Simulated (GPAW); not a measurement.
# K K-edge XANES of K2S (Fm-3m), part 2 of 3

Aim: the near-edge shape at the K K edge of K2S (Fm-3m), and what the core hole does to it.

GPAW 26.7.0; X-ray absorption from dipole matrix elements to empty bands, plane-wave PAW LDA.

So far. Step 2 (The field without a hole): The mesh shows a gap of 2.12 eV, so the hole is first treated in a charged cell, without the excited electron. Step 3 (Spectrum without a core hole, K atom 1): Main maxima below 30 eV (height): 1.6 eV (0.59), 5.3 eV (1.86), 11.8 eV (1.83), 16.3 eV (1.28) and 23.6 eV (1.21). A K edge sees empty p states on the absorber.

## (5) Spectrum with FCH, K atom 1

The holes are 7.4 Å apart. In GPAW the data set carries the hole's charge, so charge=0 means a charged cell and charge=-1 a neutral one. The excited electron is left out and a uniform background balances the charge. After the field has converged, empty bands are computed with the density fixed and the dipole matrix elements are summed.

The input, xas.py:

```python
import numpy as np
from ase import Atoms
from ase.parallel import parprint, paropen
from gpaw import GPAW, PW, FermiDirac, Mixer, MixerDif, setup_paths
from gpaw.test import gen
setup_paths.insert(0, '.')
gen('K', name='fch1s', xcname='LDA', corehole=(1, 0, 1), write_xml=True)
from gpaw.mpi import world
world.barrier()

atoms = Atoms('K8S4',
    cell=[[-7.391, 0, 0],
     [0, 0, 7.391],
     [0, 7.391, 0]],
    scaled_positions=[[0.25, 0.75, 0.75],
     [0.25, 0.25, 0.25],
     [0.75, 0.75, 0.25],
     [0.75, 0.25, 0.75],
     [0.75, 0.25, 0.25],
     [0.75, 0.75, 0.75],
     [0.25, 0.25, 0.75],
     [0.25, 0.75, 0.25],
     [0, 0, 0],
     [0, 0.5, 0.5],
     [0.5, 0, 0.5],
     [0.5, 0.5, 0]],
    pbc=True)
atoms.calc = calc = GPAW(legacy_gpaw=True, mode=PW(430), xc='LDA', setups={0: 'fch1s'},
    kpts={'size': (3, 3, 3), 'gamma': True}, occupations=FermiDirac(0.02),
    charge=0, mixer=Mixer(0.1, 5, 50), maxiter=150,
    convergence={'density': 0.0001}, txt='scf.txt')
energy = atoms.get_potential_energy() + calc.get_reference_energy()
ef = calc.get_fermi_level()
out = dict(energy=energy, fermi=ef, forces=atoms.get_forces().tolist())
parprint(f'all-electron energy {energy:.4f} eV, Fermi level {ef:.4f} eV')
ev = np.array([[calc.get_eigenvalues(k, s) for k in range(len(calc.get_ibz_k_points()))] for s in range(calc.get_number_of_spins())])
out['homo'], out['lumo'], out['counts'] = ev[ev < ef].max(), ev[ev > ef].min(), sorted(set((ev < ef).sum((0, 2)).tolist()))
out['filled'] = (ev[:, 0] < ef).sum(1).tolist()

from ase.units import Ha
from gpaw.xas import dipole_matrix_elements
nb = int(calc.get_number_of_electrons() / 2) + 242
top, nb = nb, nb + 8 + nb // 12
nscf = calc.fixed_density(kpts={'size': (3, 3, 3), 'gamma': True}, nbands=nb,
    convergence={'bands': top, 'eigenstates': 1e-5}, maxiter=60, txt='nscf.txt')
cell = atoms.cell.array
ops = [cell.T @ U.T @ np.linalg.inv(cell.T) for U in nscf.wfs.kd.symmetry.op_scc]
filled = [48]  # bands filled in the ground state, by spin
E = np.arange(-6, 34, 0.1)
fwhm = np.interp(E, [4, 25], [0.9, 3.5])
Y, X, zero, highest = 0, 0, 1e9, 1e9
for spin in range(nscf.get_number_of_spins()):
    wfs = nscf.wfs
    A = dipole_matrix_elements(wfs.setups[0])
    eps = np.zeros((wfs.kd.nibzkpts, nb))
    d = np.zeros((3, A.shape[1], wfs.kd.nibzkpts, nb), complex)
    for kpt in wfs.kpt_u:
        if kpt.s == spin and 0 in kpt.P_ani:
            eps[kpt.k] = kpt.eps_n * Ha
            d[:, :, kpt.k] = (kpt.weight * wfs.nspins / 2) ** 0.5 * np.inner(A, kpt.P_ani[0])
    world.sum(eps)
    world.sum(d)
    T = np.einsum('amkn,bmkn->abkn', d, d.conj()).real
    T = sum(np.einsum('ai,ijkn,bj->abkn', R, T, R) for R in ops) / len(ops)
    empty = np.ones_like(eps, bool) & (np.arange(nb) >= filled[spin])
    zero, highest = min(zero, eps[empty].min()), min(highest, eps[:, top - 1].min())
    lines = [(eps, T, empty)] if spin == 0 else lines + [(eps, T, empty)]
for eps, T, empty in lines:
    f = np.einsum('aakn->akn', T).reshape(3, -1)
    x = eps.ravel() - zero
    w = np.interp(x, E, fwhm) / 2.35482
    g = np.exp(-0.5 * ((E[:, None] - x) / w) ** 2) / (w * (2 * np.pi) ** 0.5)
    Y = Y + (f * empty.ravel()) @ g.T
    X = X + (f * ~empty.ravel()) @ g.T
out.update(E=E.round(2).tolist(), xas=Y.tolist(), xes=X.tolist(), zero=zero, valid=highest - zero, nk=len(eps), nb=nb)
for i in range(0, len(E), 10):
    parprint(f'{E[i]:7.2f}', *(f'{v:10.3e}' for v in Y[:, i]))
import json
with paropen('out.json', 'w') as f:
    json.dump(out, f)
```

Run with:

```
$ OMP_NUM_THREADS=1 mpirun -n 4 gpaw python xas.py
```

Numbers of over 12 decimals in the logs are rounded to 6 here.

Output:

```text
Input parameters:
  convergence: {density: 0.0001}
  kpts: {gamma: True,
         size: (3, 3, 3)}
  maxiter: 150
  mixer: {backend: pulay,
          beta: 0.1,
          method: separate,
          nmaxold: 5,
          weight: 50}
  mode: {ecut: 430.0,
         name: pw}
  occupations: {fixmagmom: False,
                name: fermi-dirac,
                width: 0.02}
  setups: {0: fch1s}

Initialize ...

[... PAW data sets ...]

Reference energy: -170404.506562  # eV

Spin-paired calculation

[... convergence settings ...]
Symmetries present (total): 6
  [... symmetry matrices ...]

27 k-points: 3 x 3 x 3 Monkhorst-Pack grid
6 k-points in the irreducible part of the Brillouin zone
       k-points in crystal coordinates                weights
   0:     0.00000000    0.00000000    0.00000000          1/27
   1:     0.33333333   -0.33333333   -0.33333333          2/27
   2:     0.33333333    0.00000000   -0.33333333          6/27
   3:     0.33333333    0.00000000    0.00000000          6/27
   4:     0.33333333    0.33333333    0.00000000          6/27
   5:     0.33333333    0.33333333    0.33333333          6/27

Wave functions: Plane wave expansion
  Cutoff energy: 430.000 eV
  Number of coefficients (min, max): 8156, 8217
  Pulay-stress correction: 0.000000 eV/Ang^3 (de/decut=0.000000)
  Using FFTW library
  Wavefunction extrapolation:
    Improved wavefunction reuse through dual PAW basis

Occupation numbers: Fermi-Dirac:
  width: 0.0200  # eV

Eigensolver
   Davidson(niter=2)

Densities:
  Coarse grid: 36*36*36 grid
  Fine grid: 72*72*72 grid
  Total Charge: 1.000000

Density mixing:
  Method: separate
  Backend: pulay
  Linear mixing parameter: 0.1
  old densities: 5
  Width of damping distribution: 1.1
  Damping of long wavelength oscillations: 50

[... Hamiltonian set-up ...]
Number of atoms: 12
Number of atomic orbitals: 56
Number of bands in calculation: 56
Number of valence electrons: 96
Bands to converge: occupied

... initialized

Initializing position-dependent things.

Density initialized from atomic densities
Creating initial wave functions:
  56 bands from LCAO basis set

           K       K

        K        K
                       S
           K       K

            S
        K        K
              S

                    S

Atomic positions and initial magnetic moments

Positions:
   0 K     -1.847750    5.543250    5.543250    ( 0.0000,  0.0000,  0.0000)
   1 K     -1.847750    1.847750    1.847750    ( 0.0000,  0.0000,  0.0000)
   2 K     -5.543250    1.847750    5.543250    ( 0.0000,  0.0000,  0.0000)
   3 K     -5.543250    5.543250    1.847750    ( 0.0000,  0.0000,  0.0000)
   4 K     -5.543250    1.847750    1.847750    ( 0.0000,  0.0000,  0.0000)
   5 K     -5.543250    5.543250    5.543250    ( 0.0000,  0.0000,  0.0000)
   6 K     -1.847750    5.543250    1.847750    ( 0.0000,  0.0000,  0.0000)
   7 K     -1.847750    1.847750    5.543250    ( 0.0000,  0.0000,  0.0000)
   8 S      0.000000    0.000000    0.000000    ( 0.0000,  0.0000,  0.0000)
   9 S      0.000000    3.695500    3.695500    ( 0.0000,  0.0000,  0.0000)
  10 S     -3.695500    3.695500    0.000000    ( 0.0000,  0.0000,  0.0000)
  11 S     -3.695500    0.000000    3.695500    ( 0.0000,  0.0000,  0.0000)

Unit cell:
           periodic     x           y           z      points  spacing
  1. axis:    yes   -7.391000    0.000000    0.000000    36     0.2053
  2. axis:    yes    0.000000    0.000000    7.391000    36     0.2053
  3. axis:    yes    0.000000    7.391000    0.000000    36     0.2053

  Lengths:   7.391000   7.391000   7.391000
  Angles:   90.000000  90.000000  90.000000

Effective grid spacing dv^(1/3) = 0.2053

iter:   1   -59.901439
iter:   2   -57.372265   -1.29  -1.08
iter:   3   -53.908444   -1.04  -1.17
iter:   4   -53.674648   -1.83  -1.39
iter:   5   -53.624042   -2.06  -1.49
iter:   6   -53.601209   -2.08  -1.88
iter:   7   -53.526079   -2.54  -2.06
iter:   8   -53.523306   -4.07  -2.44
iter:   9   -53.534390c  -3.08  -2.58
iter:  10   -53.519640c  -3.47  -2.45
iter:  11   -53.519694c  -4.23  -3.17
iter:  12   -53.519567c  -5.49  -3.28
iter:  13   -53.519637c  -5.36  -3.46
iter:  14   -53.519562c  -5.76  -3.56
iter:  15   -53.519562c  -6.18  -3.87
iter:  16   -53.519571c  -6.00  -3.98
iter:  17   -53.519554c  -6.53  -3.95
iter:  18   -53.519555c  -6.78  -4.39c
iter:  19   -53.519554c  -7.45c -4.38c

Converged after 19 iterations.

Dipole moment: (0.363330, 0.363330, 0.363330) |e|*Ang

Energy contributions relative to reference atoms: (reference = -170404.506562)

Kinetic:        -25.336918
Potential:      +19.722956
External:        +0.000000
XC:             -42.610483
Entropy (-ST):   -0.000000
Local:           -5.295108
SIC:             +0.000000
--------------------------
Free energy:    -53.519554
Extrapolated:   -53.519554

Showing only first 2 kpts
 Kpt  Band  Eigenvalues  Occupancy
  0    46      1.19461    2.00000
  0    47      1.19461    2.00000
  0    48      3.16250    0.00000
  0    49      4.25148    0.00000

  1    46      1.09514    2.00000
  1    47      1.14052    2.00000
  1    48      4.58585    0.00000
[...]
Fermi level: 1.74316

Gap: 1.968 eV
Transition (v -> c):
  (s=0, k=0, n=47, [0.00, 0.00, 0.00]) -> (s=0, k=0, n=48, [0.00, 0.00, 0.00])
No difference between direct/indirect transitions

Forces in eV/Ang:
  0 K    -0.00000   -0.00000   -0.00000
  1 K    -0.00000    0.00000    0.00000
  2 K     0.00000    0.00000   -0.00000
  3 K     0.00000   -0.00000    0.00000
  4 K     0.00000    0.00000    0.00000
  5 K     0.00000   -0.00000   -0.00000
  6 K    -0.00000   -0.00000    0.00000
  7 K    -0.00000    0.00000   -0.00000
  8 S    -0.57119   -0.57119   -0.57119
  9 S    -0.57119    0.57119    0.57119
 10 S     0.57119    0.57119   -0.57119
 11 S     0.57119   -0.57119    0.57119
Scalar-relativistic atomic LDA calculation for K (Potassium, Z=19)
Core hole in 1s state (1s occupation: 1.0)
600 radial gridpoints.
|------------------------------------------------|
|------------------------------------------------|
[... the atom generator's iteration count ...]

Energy contributions:
-------------------------
Kinetic:     +469.366302
XC:           -26.651020
Potential:   -910.221085
-------------------------
Total:       -467.505804

state      eigenvalue         ekin         rmax
-----------------------------------------------
1s^1.0 :  -137.009401   178.002510        0.053
2s^2.0 :   -14.952275    30.996296        0.308
2p^6.0 :   -12.557947    30.837461        0.248
3s^2.0 :    -1.923222     6.111175        1.010
3p^6.0 :    -1.291340     5.210461        1.046
4s^1.0 :    -0.332521     0.861316        3.154
-----------------------------------------------
(units: Bohr and Hartree)

Generating PAW setup
Kinetic energy of the core from tauc = 426.649692
Cutoffs:
rc(s)=2.120
rc(p)=2.090
rc(d)=1.770
rc(vbar)=2.070
rc(comp)=2.090
rc(nct)=2.120

Kinetic energy of the core states: 425.019867
Charge: 1.0
Core electrons: 9.0
Valence electrons: 9.0
Pseudo-core charge: 0.000157
Shape function alpha=2.289
Pseudo-electron charge 6.225162
state    eigenvalue         norm
--------------------------------
3s(2) :    -1.923222     0.851849
4s(1) :    -0.332521     0.979351
3p(6) :    -1.291340     0.590326
*p    :    -0.291340
*d    :     0.000000
--------------------------------

Diagonalizing with gridspacing h=0.050

state   all-electron     PAW
-------------------------------
3s:      -1.923222    -1.923900
3p:      -1.291340    -1.292876
*d:                   -0.316348
*f:                   -0.033378
-------------------------------
all-electron energy -170458.0261 eV, Fermi level 1.7432 eV
[...]
31.00  8.176e-07  8.176e-07  8.176e-07
  32.00  8.044e-07  8.044e-07  8.044e-07
  33.00  8.057e-07  8.057e-07  8.057e-07
```

Run time: 2.5 min. Hardware: 4 MPI ranks of Arm Neoverse V2, shared host; peak memory 0.4 GiB; 10 min of CPU time.

The K K spectrum, K atom 1, full core hole (charged cell) (energy from the lowest empty level; intensity scaled to a mean of 1 over the first 20 eV):

```
E (eV)  intensity
  -2.0       0.00
  -1.5       0.00
  -1.0       0.00
  -0.5       0.00
   0.0       0.01
   0.5       0.10
   1.0       0.61
   1.5       0.98
   2.0       0.48
   2.5       0.29
   3.0       0.53
   3.5       1.28
   4.0       2.24
   4.5       2.32
   5.0       1.74
   5.5       1.10
   6.0       0.74
   6.5       0.45
   7.0       0.29
   7.5       0.36
   8.0       0.55
   8.5       0.77
   9.0       1.05
   9.5       1.39
  10.0       1.62
  10.5       1.69
  11.0       1.66
  11.5       1.54
  12.0       1.31
  12.5       1.04
  13.0       0.87
  13.5       0.82
  14.0       0.85
  14.5       0.93
  15.0       1.01
  15.5       1.07
  16.0       1.09
  16.5       1.06
  17.0       1.01
  17.5       0.96
  18.0       0.93
  18.5       0.91
  19.0       0.90
  19.5       0.90
  20.0       0.91
  20.5       0.93
  21.0       0.96
  21.5       0.99
  22.0       1.02
  22.5       1.05
  23.0       1.06
  23.5       1.06
  24.0       1.06
  24.5       1.04
  25.0       1.01
  25.5       0.98
  26.0       0.95
  26.5       0.93
  27.0       0.93
  27.5       0.94
  28.0       0.96
  28.5       0.96
  29.0       0.95
  29.5       0.92
  30.0       0.88
  30.5       0.85
  31.0       0.83
```

Main maxima below 30 eV (height): 1.4 eV (0.99), 4.3 eV (2.40), 10.6 eV (1.69), 15.9 eV (1.09) and 23.5 eV (1.06). 

The hole costs E(hole) − E(ground) = 3608.56 eV, and the lowest empty level of the hole cell on the spectrum's mesh lies at 3.16 eV, which puts the zero at 3611.72 eV. One term is added: -19.73 eV, since the hole is spin-paired here and a spin-polarised one costs that much less in the free atom (computed apart). The photon energy is then 3591.99 eV. The tabulated edge of the element is 3608.4 eV. The functional and the charged cell's background leave an error in such absolute values: in the free atom LDA prices this hole 11.1 eV below PBE (computed apart), and PBE is itself good to a few eV.

## (6) Excitation energy, K atom 1

With the excited electron kept in the cell the system stays neutral, and the energy difference is an excitation energy by itself. In a small cell that electron takes up a good share of the lowest empty band, or all of one, which shifts the value from the true onset.

Changed against the first core-hole run: core hole to XCH, with the smearing that suits a partly filled band.

The input, scf.py:

```python
import numpy as np
from ase import Atoms
from ase.parallel import parprint, paropen
from gpaw import GPAW, PW, FermiDirac, Mixer, MixerDif, setup_paths
from gpaw.test import gen
setup_paths.insert(0, '.')
gen('K', name='fch1s', xcname='LDA', corehole=(1, 0, 1), write_xml=True)
from gpaw.mpi import world
world.barrier()

atoms = Atoms('K8S4',
    cell=[[-7.391, 0, 0],
     [0, 0, 7.391],
     [0, 7.391, 0]],
    scaled_positions=[[0.25, 0.75, 0.75],
     [0.25, 0.25, 0.25],
     [0.75, 0.75, 0.25],
     [0.75, 0.25, 0.75],
     [0.75, 0.25, 0.25],
     [0.75, 0.75, 0.75],
     [0.25, 0.25, 0.75],
     [0.25, 0.75, 0.25],
     [0, 0, 0],
     [0, 0.5, 0.5],
     [0.5, 0, 0.5],
     [0.5, 0.5, 0]],
    pbc=True)
atoms.calc = calc = GPAW(legacy_gpaw=True, mode=PW(430), xc='LDA', setups={0: 'fch1s'},
    kpts={'size': (3, 3, 3), 'gamma': True}, occupations=FermiDirac(0.04),
    charge=-1, mixer=Mixer(0.1, 5, 50), maxiter=150,
    convergence={'density': 0.0001}, txt='scf.txt')
energy = atoms.get_potential_energy() + calc.get_reference_energy()
ef = calc.get_fermi_level()
out = dict(energy=energy, fermi=ef, forces=atoms.get_forces().tolist())
parprint(f'all-electron energy {energy:.4f} eV, Fermi level {ef:.4f} eV')
ev = np.array([[calc.get_eigenvalues(k, s) for k in range(len(calc.get_ibz_k_points()))] for s in range(calc.get_number_of_spins())])
out['homo'], out['lumo'], out['counts'] = ev[ev < ef].max(), ev[ev > ef].min(), sorted(set((ev < ef).sum((0, 2)).tolist()))
out['filled'] = (ev[:, 0] < ef).sum(1).tolist()
import json
with paropen('out.json', 'w') as f:
    json.dump(out, f)
```

Run with:

```
$ OMP_NUM_THREADS=1 mpirun -n 4 gpaw python scf.py
```

Output:

```text
Input parameters:
  charge: -1
  convergence: {density: 0.0001}
  kpts: {gamma: True,
         size: (3, 3, 3)}
  maxiter: 150
  mixer: {backend: pulay,
          beta: 0.1,
          method: separate,
          nmaxold: 5,
          weight: 50}
  mode: {ecut: 430.0,
         name: pw}
  occupations: {fixmagmom: False,
                name: fermi-dirac,
                width: 0.04}
  setups: {0: fch1s}

Initialize ...

[...]
3s(2) :    -1.923222     0.851849
4s(1) :    -0.332521     0.979351
3p(6) :    -1.291340     0.590326
*p    :    -0.291340
*d    :     0.000000
--------------------------------

Diagonalizing with gridspacing h=0.050

state   all-electron     PAW
-------------------------------
3s:      -1.923222    -1.923900
3p:      -1.291340    -1.292876
*d:                   -0.316348
*f:                   -0.033378
-------------------------------
all-electron energy -170454.0816 eV, Fermi level 4.1779 eV
[key lines of the parts left out:]
Converged after 26 iterations.
Dipole moment: (0.280864, 0.280864, 0.280864) |e|*Ang
Free energy:    -49.589156
Fermi level: 4.17795
```

Run time: 25 s. Hardware: 4 MPI ranks; peak memory 0.24 GiB; 1.7 min of CPU time.

The total-energy difference is 3612.50 eV. With the free-atom term of -19.73 eV for this edge, the photon energy is 3592.77 eV.

## (7) Reference energy of the cell

The cell and mesh change for the next run, so it gets a reference energy of its own.

The input, scf.py:

```python
import numpy as np
from ase import Atoms
from ase.parallel import parprint, paropen
from gpaw import GPAW, PW, FermiDirac, Mixer, MixerDif, setup_paths
from gpaw.test import gen
setup_paths.insert(0, '.')
gen('K', name='nch1s', xcname='LDA', corehole=(1, 0, 0), write_xml=True)
from gpaw.mpi import world
world.barrier()

atoms = Atoms('K2S',
    cell=[[0, 3.6955, 3.6955],
     [3.6955, 0, 3.6955],
     [3.6955, 3.6955, 0]],
    scaled_positions=[[0.75, 0.75, 0.75],
     [0.25, 0.25, 0.25],
     [0, 0, 0]],
    pbc=True)
atoms.calc = calc = GPAW(legacy_gpaw=True, mode=PW(430), xc='LDA', setups={0: 'nch1s'},
    kpts={'size': (4, 4, 4), 'gamma': True}, occupations=FermiDirac(0.02),
    charge=0, mixer=Mixer(0.1, 5, 50), maxiter=150,
    convergence={'density': 0.0001}, txt='scf.txt')
energy = atoms.get_potential_energy() + calc.get_reference_energy()
ef = calc.get_fermi_level()
out = dict(energy=energy, fermi=ef, forces=atoms.get_forces().tolist())
parprint(f'all-electron energy {energy:.4f} eV, Fermi level {ef:.4f} eV')
ev = np.array([[calc.get_eigenvalues(k, s) for k in range(len(calc.get_ibz_k_points()))] for s in range(calc.get_number_of_spins())])
out['homo'], out['lumo'], out['counts'] = ev[ev < ef].max(), ev[ev > ef].min(), sorted(set((ev < ef).sum((0, 2)).tolist()))
out['filled'] = (ev[:, 0] < ef).sum(1).tolist()
import json
with paropen('out.json', 'w') as f:
    json.dump(out, f)
```

Output:

```text
Input parameters:
  convergence: {density: 0.0001}
  kpts: {gamma: True,
         size: (4, 4, 4)}
  maxiter: 150
  mixer: {backend: pulay,
          beta: 0.1,
          method: separate,
          nmaxold: 5,
          weight: 50}
  mode: {ecut: 430.0,
         name: pw}
  occupations: {fixmagmom: False,
                name: fermi-dirac,
                width: 0.02}
  setups: {0: nch1s}

Initialize ...

[...]
3s(2) :    -1.292727     0.968078
4s(1) :    -0.089213     0.996153
3p(6) :    -0.692304     0.721542
*p    :     0.307696
*d    :     0.000000
--------------------------------

Diagonalizing with gridspacing h=0.050

state   all-electron     PAW
-------------------------------
3s:      -1.292727    -1.293301
3p:      -0.692304    -0.693571
*d:                    0.006385
*f:                    0.053587
-------------------------------
all-electron energy -43516.6451 eV, Fermi level 1.6825 eV
[key lines of the parts left out:]
Converged after 14 iterations.
Dipole moment: (-0.000000, -0.000000, -0.000000) |e|*Ang
Free energy:    -10.721227
Fermi level: 1.68253
```

Wall time 3.2 s (4 MPI ranks); peak memory 0.17 GiB.

Reference energy: -43516.645 eV with the cores included.

[end of part 2 of 3]

[Banner, clock and machine lines of the logs are left out without a mark of their own.]

[Logs are printed without paths, hosts, clocks, repeated set-up lines and the standing remarks that a program may print on its own settings, such as how far it seeks lower states.]

[Hosts, paths, dates, database ids (printed as entryN), source tags and the programs' standing remarks are cut or masked in the printed files.]

[Lists of maxima count a maximum above −3 eV only where it reaches 4 % of the highest in the window and stands out from its surroundings by 2 % of it (1.5 % where it reaches 55 %); shoulders and weaker maxima are passed over, and of the rest the first, up to two pre-edge ones and the few strongest are named.]
